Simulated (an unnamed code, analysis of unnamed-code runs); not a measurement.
# Ca_Mg (−1) in a 54-atom cell of MgO (Fm-3m), part 2 of 2

Aim: the structure, spin and electronic states of Ca_Mg in MgO (Fm-3m) with charge −1. The model is a cell of 54 host atoms with 1 Mg taken out and 1 Ca put in.

unnamed code; plane-wave PAW DFT, PBEsol; relaxation and single points of a defect supercell at fixed charge in a uniform background.

So far: Starting point; Relaxation, PBEsol.

**3. Single point**

Level of this step: plane-wave PAW DFT, PBEsol; single point of a charged defect supercell on the structure relaxed with PBEsol; PAW set soft_1 (unnamed code).

Defect states can disperse in a cell of this size, so the energy is taken again at a 2×2×2 shifted mesh, on the relaxed structure. This run also reports how far each state near the gap is spread, and the spin density at the nuclei.

The sampling is now a 2×2×2 shifted mesh.

Contents of qm1_M1.point/input.yaml:

```yaml
crystal:
  checkpoint: "../qm1_M1.relax_smeared.run"
  host: checkpoint
total_charge: -1
basis:
  ecutwfc: 420
  xc_grid: 2
hamiltonian:
  xc: pbesol
  pseudopotentials: { kind: paw, paw: { folder: soft_1 }, xc_functional: pbe }
kpoints:
  mp_grid: { grid: [2, 2, 2], shift: [0.5, 0.5, 0.5] }
magnetization:
  spin_polarized: true
  initial_magnetization: 1
  spin_locking: { lock_magnetization: hard }
scf:
  occupations: { method: fermi_dirac, width: 0.01 }
  max_iter: 60
output:
  forces: true
  eigenvalues: true
  charged_corrections:
    epsilon: 3.24
    static_epsilon: 10.37
    defect_position: [0.666667, 0.666667, 0.333333]
  eigenstates: { localisation: true }
  populations: true
  efg: {}
  band_densities: [{ bands: [v1, v1] }, { bands: [c1, c1] }]
  write_density: true
  write_potential: true
  volumetric_format: npy
  elf: true
checkpoint:
  read: "../qm1_M1.relax_smeared.run"
  write: "../qm1_M1.point.run"
  compress: false
  write_wavefunctions: false
  write_every: 100000
```

Run with:

```bash
$ dft run input.yaml --threads 4 --pin off --max-ram 7536MiB --backend cpu --events-out ev --progress --plain --runs-dir out
```

Numbers of over 12 decimals in the logs are rounded to 6 here.

Output:

```text
[...]
Warning: at least one further symmetry operation maps every atom of the structure, as the run holds it, onto an atom to within 1.28e-5 (fractional), and is not used: to satisfy it, and what else the atoms miss by up to 2.00e-5, twice [...]
crystal.checkpoint: the structure is that of <dir>, a `relax` run, at its step 5: its result, under pbesol at a charge of -1 e; 54 atoms read, 0 with a starting moment; crystal.structure_sha256 for this input is
[...]
Crystal: 54 atoms, lattice volume = 505.423 Å³
Basis set: ecut = 420 eV, 9841 PW (Γ), exchange–correlation on 120×120×120 points (8 copies of the dense FFT grid, shifted against one another)
Bands: 271, of which v1, the nominal top of the filled ones, is band 217 counted from 1 (216 counted from 0)
Symmetry: 1 space group operations
[...]
k-points: 4 of 8 (time reversal used)
[...]
Starting moments: Σ|m| = 1 μB on 54 of 54 sites; this step starts from the density that it was given
[...]
SCF iter   9: F=-66715.961363 eV  HF=-66715.961363 eV  |F-HF|=1.30e-9  |Δ(HF+E_count)|=  8.59e-10  Δρ=3.42e-7 (↑3.42e-7 ↓3.28e-7)  dr2=1.55e-9  dr2_m=3.74e-11  M=1.000 μB ∫|m|=1.006 μB  ethr=1.40e-12  ⟨swp⟩=6.0  Hψ=9994  notcnv=0
SCF 1 converged in 9 iterations: F = -66715.961363 eV  dr2 = 1.55e-9
[...]
SCF converged after 9 iterations
Stability checked in part: among states of this total moment the steps that led to this state did not find it unstable. No probe was made; neither looks for a lower state of another moment (fixed_total_moment; see scf.lower_state_search)
Magnetization: 1.0000 μB (217.0000 up, 216.0000 down)
Absolute magnetization: 1.0059 μB (∫|ρ↑−ρ↓|, with the PAW one-centre terms)
[...]
Per-site moments (μB) at R_I (Å): [(0.00406043, 0.834319), (0.010807, 0.861862), (0.00605322, 0.868548), [... 51 left out ...]
Free energy (F): -66715.961363 eV
[...]
Internal energy: -66715.961363 eV  (E = F + TS)
E sigma→0 (E₀):  -66715.961363 eV
Fermi energy:    13.695001 (↑ 14.442999, ↓ 10.673336) eV
[...]
--- Forces (eV/Å), atoms counted from 1 ---
  atom   1  Mg    -0.00101824    -0.00111649    -0.00849679
  atom   2  O     -0.00606453    -0.00607889    -0.00162532
  [... 18 atoms left out ...]
  atom  21  Mg    -0.00399172     0.00412557    -0.00038426
  [... 6 atoms left out ...]
  atom  28  O     -0.00019601    -0.00022470    -0.02587308
  [... 3 atoms left out ...]
  atom  32  O     -0.00039528    -0.02582108    -0.00000189
  [... 1 atom left out ...]
  atom  34  O      0.02580429     0.00003335     0.00011085
  atom  35  Mg    -0.00365414     0.00053310     0.00391426
  [... 8 atoms left out ...]
  atom  44  O     -0.02585209    -0.00005553    -0.00005798
  [... 1 atom left out ...]
  atom  46  O      0.00035165     0.02572001     0.00022431
  [... 3 atoms left out ...]
  atom  50  O      0.00008122     0.00017132     0.02535972
  atom  51  Ca     0.00008980    -0.00053095     0.00057436
  [... 1 atom left out ...]
  atom  53  Mg    -0.00446548    -0.00521101    -0.00124711
  [... 1 atom left out ...]
  max |Σ_I F_I| component: 1.55e-7 eV/Å
--- PAW observables at the nuclei: V_zz in 10²¹ V/m², potentials from the cell's mean, atoms counted from 1 ---
  [... 40 lines on atoms farther from the defect left out ...]
  atom  21  Mg V_zz =    +0.189652   η = 0.8810   by run symmetry: allowed
            electrostatic potential = -1104.674726 V   contact ρ = 7792.201873 e/Å³   contact ρ_s (e/Å³): all electrons +0.479472, valence +0.479049
  [... 12 lines on atoms farther from the defect left out ...]
  atom  28  O  V_zz =    -2.472958   η = 0.0300   by run symmetry: allowed
[...]
atom  32  O  V_zz =    -2.472735   η = 0.0301   by run symmetry: allowed
[...]
atom  34  O  V_zz =    -2.473309   η = 0.0302   by run symmetry: allowed
[...]
atom  35  Mg V_zz =    +0.189836   η = 0.8777   by run symmetry: allowed
[...]
atom  44  O  V_zz =    -2.472870   η = 0.0301   by run symmetry: allowed
[...]
atom  46  O  V_zz =    -2.473117   η = 0.0302   by run symmetry: allowed
[...]
atom  50  O  V_zz =    -2.472719   η = 0.0299   by run symmetry: allowed
[...]
atom  51  Ca V_zz =    +0.043042   η = 0.0238   by run symmetry: allowed
[...]
atom  53  Mg V_zz =    +0.209926   η = 0.8574   by run symmetry: allowed
[...]
--- Charged-cell corrections in eV (Makov–Payne, q = -1.000 e, ε = 3.240 of the electrons, 10.370 with the ions) ---
[...]
E_corr1          = +0.805746  (monopole, q²α_M/2εL)
  F Makov-Payne    = n/a  (the rows are of the electrons' constant alone; dft place-levels tells what screens the charge)
[...]
--- Band table (eV; the first three rows and the last of 8) ---
[...]
[... further k-points left out ...]
--- Löwdin populations: 54 sites ---
  site symbol       q [e]    m [muB]
     0     Mg      8.4889     0.0188
     1      O      7.3936     0.0150
  [... 18 atoms left out ...]
    20     Mg      8.4932     0.0208
  [... 6 atoms left out ...]
    27      O      7.3829     0.0136
  [... 3 atoms left out ...]
    31      O      7.3829     0.0136
  [... 1 atom left out ...]
    33      O      7.3829     0.0136
    34     Mg      8.4932     0.0208
  [... 8 atoms left out ...]
    43      O      7.3829     0.0136
  [... 1 atom left out ...]
    45      O      7.3829     0.0136
  [... 3 atoms left out ...]
    49      O      7.3829     0.0136
    50     Ca      8.3659     0.0243
  [... 1 atom left out ...]
    52     Mg      8.4928     0.0203
  [... 1 atom left out ...]
  spilling = 0.009897 (of n_electrons = 433.000000)
--- Band densities, each state counted as filled ---
  window                                       electrons  max residual (eV)  cut levels
  bands: [v1, v1]                    1.000000 + 1.000000             9.6e-5           0
  bands: [c1, c1]                    1.000000 + 1.000000             1.0e-4           0
```

Run time: 1.7 min. Hardware: 4 threads of Arm Neoverse V1, shared host; peak memory 2.9 GiB; 6.8 min of CPU time.

The column dr2 measures how far the density is from self-consistency, as an energy; F and HF (Harris–Foulkes) agree once it is small.

Under PBEsol at a 2×2×2 shifted mesh the largest force component on this structure is 0.03 eV/Å.

States next to the filling edge at the first k-point, on the run's own zero (eigenstates.tsv). The participation number counts the atoms that a state is spread over, of 54; bands count from 0.

```
spin  band  energy (eV)  occupation  participation  largest share on  share
down   210        7.600        1.00           22.6               O28   0.09
down   211        7.665        1.00           27.8               O32   0.05
down   212        7.755        1.00           30.5               O26   0.04
down   213        7.755        1.00           30.5               O26   0.04
down   214        8.075        1.00           28.9               O28   0.05
down   215        8.075        1.00           28.9               O32   0.05
down   216       13.264        0.00           53.4               O26   0.02
down   217       15.131        0.00           51.3              Ca51   0.04
down   218       15.377        0.00            5.8              Ca51   0.40
down   219       15.409        0.00            4.2              Ca51   0.47
down   220       15.409        0.00            4.2              Ca51   0.47
  up   211        7.644        1.00           27.6               O32   0.05
  up   212        7.733        1.00           30.5               O26   0.04
  up   213        7.733        1.00           30.5               O26   0.04
  up   214        8.054        1.00           28.8               O28   0.05
  up   215        8.054        1.00           28.8               O32   0.06
  up   216       13.195        1.00           53.4               O26   0.02
  up   217       15.067        0.00           52.1              Ca51   0.04
  up   218       15.327        0.00            6.0              Ca51   0.39
  up   219       15.366        0.00            4.4              Ca51   0.46
  up   220       15.366        0.00            4.4              Ca51   0.46
  up   221       15.721        0.00           48.1                O6   0.05
```

Löwdin populations of the atoms near the centre, and their excess over far atoms of the same element, which can also hold differences between inequivalent host sites (the log counts sites from 0):

```
atom  distance from the centre (Å)  electrons  excess
Ca51                          0.00      8.366       -
 O34                          2.20      7.383  -0.010
 O28                          2.20      7.383  -0.010
 O46                          2.20      7.383  -0.010
 O32                          2.21      7.383  -0.010
 O50                          2.21      7.383  -0.010
 O44                          2.21      7.383  -0.010
Mg35                          3.00      8.493   0.000
```

The atoms' spheres hold 0.43 of the 1 μB, none over 0.02 μB.

Contact couplings A = (2/3) μ0 ge μB gN μN ρs / (2S h), for each element's most abundant magnetic isotope:

```
atom  isotope  distance from the centre (Å)  contact spin density (e/Å³)  A (MHz)
  O8      17O                          3.65                        0.917    -82.3
 O16      17O                          3.65                        0.917    -82.3
 O30      17O                          3.65                        0.917    -82.3
 O54      17O                          3.65                        0.917    -82.3
 O40      17O                          3.65                        0.917    -82.3
 O20      17O                          3.65                        0.917    -82.3
  O6      17O                          6.32                        0.913    -82.0
 O52      17O                          3.65                        0.911    -81.8
 O26      17O                          3.65                        0.911    -81.8
 O12      17O                          4.71                        0.833    -74.8
```

Spin density in the ac plane at fractional y = 0.667, through the centre, with atoms of Mg and Ca within 0.45 Å of it.

Ten even steps from '_' (0.18 × 1e-3 e/Å³) to '@' (2.89 × 1e-3 e/Å³), each cell a mean:
```
++====########==++====########====++--**######++--
====++%%##**##**++--++####****##++====**##++++**++
####%%@@%%****########%%%%****############**++++**
####%%@@@@%%############%%%%######%%####%%##******
####**##%%@@%%####**++++##%%%%##%%####**##%%%%####
**##****##%%**++++**++++**##**++++####****%%%%**++
==++########==--====******##++--====**##**####==--
##==**######====##==++######**--****==**######==++
++--++##******====--==%%%%%%%%++====--++##**##++--
====++##**++****++==**@@%%####%%**++++**##++++**++
####%%%%##++++**##%%@@@@%%****##%%%%%%@@%%**++++**
####%%%%%%******##%%%%%%##++====**##%%@@@@%%******
##****##%%%%####%%%%##**++--::..::==++##%%@@%%####
**##****##%%**++**%%##**==::______..--++##@@%%**++
--++########==----++%%##==::__--++::__--**%%%%==--
##==**%%%%%%++==**==**%%**--__==@@%%....==##%%++==
++--==######**==++--++%%%%++..__++%%--__::**%%##==
==--++####**##**==--++%%%%**==..__....__::==**%%##
##**##%%##****####**##@@@@##**==::..__..--++**##%%
####**##%%########****##%%@@%%##**==----++**##%%%%
##**++**##%%%%####**++++##@@@@@@%%##++++**%%@@@@%%
##**++++**%%**++****++++**##%%**##%%%%**##@@@@##**
--++******##==--====******##++----++##%%##%%%%++--
**--++######++==##==++######++--**++==##%%%%%%====
```
Columns run along a (8.9 Å), rows up along c (8.9 Å). Atoms in or near the plane, at fractional coordinates: Mg at (0.00, 0.00), Mg at (0.00, 0.33), Mg at (0.00, 0.67), Mg at (0.33, 0.00), Mg at (0.33, 0.33), Mg at (0.33, 0.67), Mg at (0.67, 0.00), Ca at (0.67, 0.33), Mg at (0.67, 0.67).

ELF in the ac plane at fractional y = 0.667, through the centre, with atoms of Mg and Ca within 0.45 Å of it. It is the smooth field of the valence electrons, not physical close to the nuclei.

Ten even steps from '_' (0.04) to '@' (0.84), each cell a mean:
```
..--..________::::::::________..::::--____..____--
::::..__..::..__..::..__..::..__..::::____::::____
________..::::..__________::--..__________::::::__
____..____..::..____....__..::..____....__......__
__..::::..__________::::..__________..::..________
____::::..____..____..::::____....__..::::______..
::____....__::----..__....____----::____..____::--
..::________..::..::..________--....::________::::
::--..________::::::::____..__..::::--____..____--
::::..__..::..__..::..__..::..__..::::____::::____
________..::::..__________..::..__________..::::__
____..____..::..____..________________..__......__
__..::::..________..::..____..::..__..::..________
____::::..____..____....__..**%%##==__..::______..
--..__....__::----..__..__..%%@@@@@@++________::--
..::________..::..--..______**@@@@@@@@==______::::
::--..________::::::::______::%%@@@@@@##________--
::::..__..::..__..::..__....__--%%@@@@##..__..____
________..::::..__________::..__..==++--____::::__
____..____..::..____....__......____________......
__..::::..__________::::..____________....________
____::::..____..____..::::____..____..::::______..
::____....__..----..__....____----::__....____::--
..::________..::..::..________--..::::________::::
```
Columns run along a (8.9 Å), rows up along c (8.9 Å). Atoms in or near the plane, at fractional coordinates: Mg at (0.00, 0.00), Mg at (0.00, 0.33), Mg at (0.00, 0.67), Mg at (0.33, 0.00), Mg at (0.33, 0.33), Mg at (0.33, 0.67), Mg at (0.67, 0.00), Ca at (0.67, 0.33), Mg at (0.67, 0.67).

Electrostatic potential energy in the ac plane at fractional y = 0.667, through the centre, with atoms of Mg and Ca within 0.45 Å of it. With pseudopotentials it is smooth inside the atoms' cores, unlike the true potential.

Ten even steps from '0' (-76 eV) to '9' (12 eV), each cell a mean:
```
0169998510589996103899983
5479999864689999745899998
9889999998899999988999999
9999999999999999999999999
9999999999999999999999999
8999997679999987789999977
3799996226999973148999852
0389996101799983004899850
0169998510589997203899983
5579999865699999755899998
9899999998899999998999999
9999999999999999999999999
9999999999999999999999999
8999998789999986789999977
3799996226999974358999852
0389996101799973115899950
0169998400589996313799983
5579999864699998655799998
9899999998899999988899999
9999999999999999999999999
9999999999999999999999999
8999998789999987799999977
3799996226999973258999852
0389996101799982005999950
```
Columns run along a (8.9 Å; values clipped at the 3rd and 97th percentile), rows up along c (8.9 Å). Atoms in or near the plane, at fractional coordinates: Mg at (0.00, 0.00), Mg at (0.00, 0.33), Mg at (0.00, 0.67), Mg at (0.33, 0.00), Mg at (0.33, 0.33), Mg at (0.33, 0.67), Mg at (0.67, 0.00), Ca at (0.67, 0.33), Mg at (0.67, 0.67).

From the caveats of place-levels on the PBEsol run of this state at a 2×2×2 shifted mesh, each cut to its opening words:

- charge −1 (1 μB): it parts from the run at its places by a charge that spreads by about 3.4 Å along one vector (1.3 Å or more is wide), by its potential at epsilon 3.24, taken [...]
- charge −1 (1 μB): its alignment with the host at atomic sites is doubtful: the cell is too small to show whether the defect's potential has decayed: take a larger one
- charge −1 (1 μB): its moments are held at its close (magnetization.spin_locking), by a field of 0.431 eV a Bohr magneton, and its energy and levels are of the state that this [...]

**4. Summary of results**

```yaml
charge: −1
total_moment: 1.00 μB, locked in the input
energy_gained_in_the_first_finished_relaxation_of_this_state_as_set_up: 1.38 eV, from the randomly displaced start
largest_displacement_from_the_ideal_sites: 0.10 Å
neighbours_of_ca51: O 2.21, O 2.21, O 2.21, O 2.21, O 2.21, O 2.21 Å
move_of_ca51_off_its_site: 0.00 Å
states_at_the_filling_edge: highest filled above lowest empty
```

In words: At charge −1 the cell relaxes by 1.38 eV from its start (a figure that depends in part on that start) in its first finished relaxation; after the last one (PBEsol) atoms stand up to 0.10 Å from the ideal sites. place-levels (PBEsol) holds charge −1 at 1 μB. The energy fell by 1.379 eV from the randomly displaced start; against the sites as typed, O28 ends farthest off, by 0.10 Å, once the mean shift is taken out. Against a neutral run at the same places, place-levels reads the difference in charge as wide (3.38 Å where it is widest against the cell, wide from 1.26 Å); the carrier so read can be that of either run. Under PBEsol at a 2×2×2 shifted mesh, the highest filled level lies above the lowest empty one, over k-points or spin channels, under a smearing of 0.01 eV. Under PBEsol the spin or a carrier reads as spread out; as far as it is, those hyperfine couplings shrink as the cell grows and aren't those of a centre alone. Limits: the images are only 8.9 Å apart; PBEsol makes the gap too small and tends to spread out bound carriers.

[Logs are printed without paths, hosts, clocks, repeated set-up lines and the standing remarks that a program may print on its own settings, such as how far it seeks lower states.]

[Hosts, paths, dates, database ids (printed as entryN), source tags and the programs' standing remarks are cut or masked in the printed files.]

[A defect's name tells the site on which it was built; relaxed atoms can leave that site.]

[For some hosts the program warned that the k-mesh of the response run may be too coarse for force constants and the static dielectric constant; such warnings are not shown here.]
